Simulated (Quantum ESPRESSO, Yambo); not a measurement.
A series of runs on MgH2 (P4_2/mnm).

The structure is tetragonal, space group P4_2/mnm (No. 136). The conventional cell has a = 4.517 Å, b = 4.517 Å, c = 3.020 Å, α = 90.00°, β = 90.00°, γ = 90.00°. Nearest to Mg lie 6 H at 1.95 Å. Nearest to H lie 3 Mg at 1.95 Å. Farther neighbours are not listed.

```xyz
6
Lattice="4.5168 0.0000 0.0000 0.0000 4.5168 0.0000 0.0000 0.0000 3.0205" Properties=species:S:1:pos:R:3 pbc="T T T"
Mg    0.0000    0.0000    0.0000
Mg    2.2584    2.2584    1.5102
H     1.3821    1.3821    0.0000
H     0.8763    3.6405    1.5102
H     3.1347    3.1347    0.0000
H     3.6405    0.8763    1.5102
```

The cell and positions come from the Crystallography Open Database and are kept as given unless a step says otherwise.

G0W0 on PBE (4×4×4 mesh, Godby-Needs plasmon pole) with the screening cutoff raised and the other setting held. Program: Yambo 5.3.0.

```tsv
run	1000 × cutoff^(−3/2) (eV^(−3/2))	G0W0 gap (eV)
112 bands, screening to 272.1 eV	0.2228	5.930
112 bands, screening to 217.7 eV	0.3113	5.927
112 bands, screening to 68 eV	1.783	5.730
```

Question: Fit the values against 1000 × cutoff^(−3/2) by a straight line and predict the withheld run, 112 bands, screening to 108.8 eV (1000 × cutoff^(−3/2) = 0.8812). How good is the prediction?

Least squares: the means are x = 0.7725 and y = 5.862 eV; Σ(x − x̄)(y − ȳ) = -0.2003 and Σ(x − x̄)² = 1.537, so the slope is -0.1304.

G0W0: 5.963 −0.1304 x eV, with an r.m.s. residual of 0.003 eV. It predicts 5.848 eV; the run gave 5.872 eV, a miss of +0.024 eV, 12 % of the range of the series. The form holds roughly.

With all rows in place the slope between neighbours lies between -0.157 and -0.03791, so the series is no line and its intercept is not to be trusted; the two rows nearest to it give 5.939 eV.

Bands and cutoff are coupled, so one setting never gives the basis limit.

Limits: not at the basis limit; coarse k mesh.

Wall times in the study that this comes from, which may hold more runs than are used here (PBE, MgH2, 6 atoms, cutoff 76 Ry), on shared hosts:

| program | run | k-mesh | bands | hardware | wall time |
| --- | --- | --- | --- | --- | --- |
| Quantum ESPRESSO's pw.x | SCF | 4×4×6 | – | 8 MPI ranks of AMD EPYC 7R43 (Zen 3) | 5.7 s |
| Quantum ESPRESSO's pw.x | states at fixed density | 4×4×4 | 407 | 8 MPI ranks of AMD EPYC 7R43 (Zen 3) | 88 s |

Each time is that of one step. Some steps read the files of earlier runs, which need not all be listed here.

[Paths, hosts, dates, memory and timing lines, banners, echoed tables and standing remarks are left out of the program output.]

[Logs are printed without paths, hosts, clocks, repeated set-up lines and the standing remarks that a program may print on its own settings, such as how far it seeks lower states.]

[Runs of the session that timed out or met a known fault of the program may be left out.]

[Hosts, paths, dates, database ids (printed as entryN), source tags and the programs' standing remarks are cut or masked in the printed files.]

[This study's Quantum ESPRESSO runs used version 7.5.]
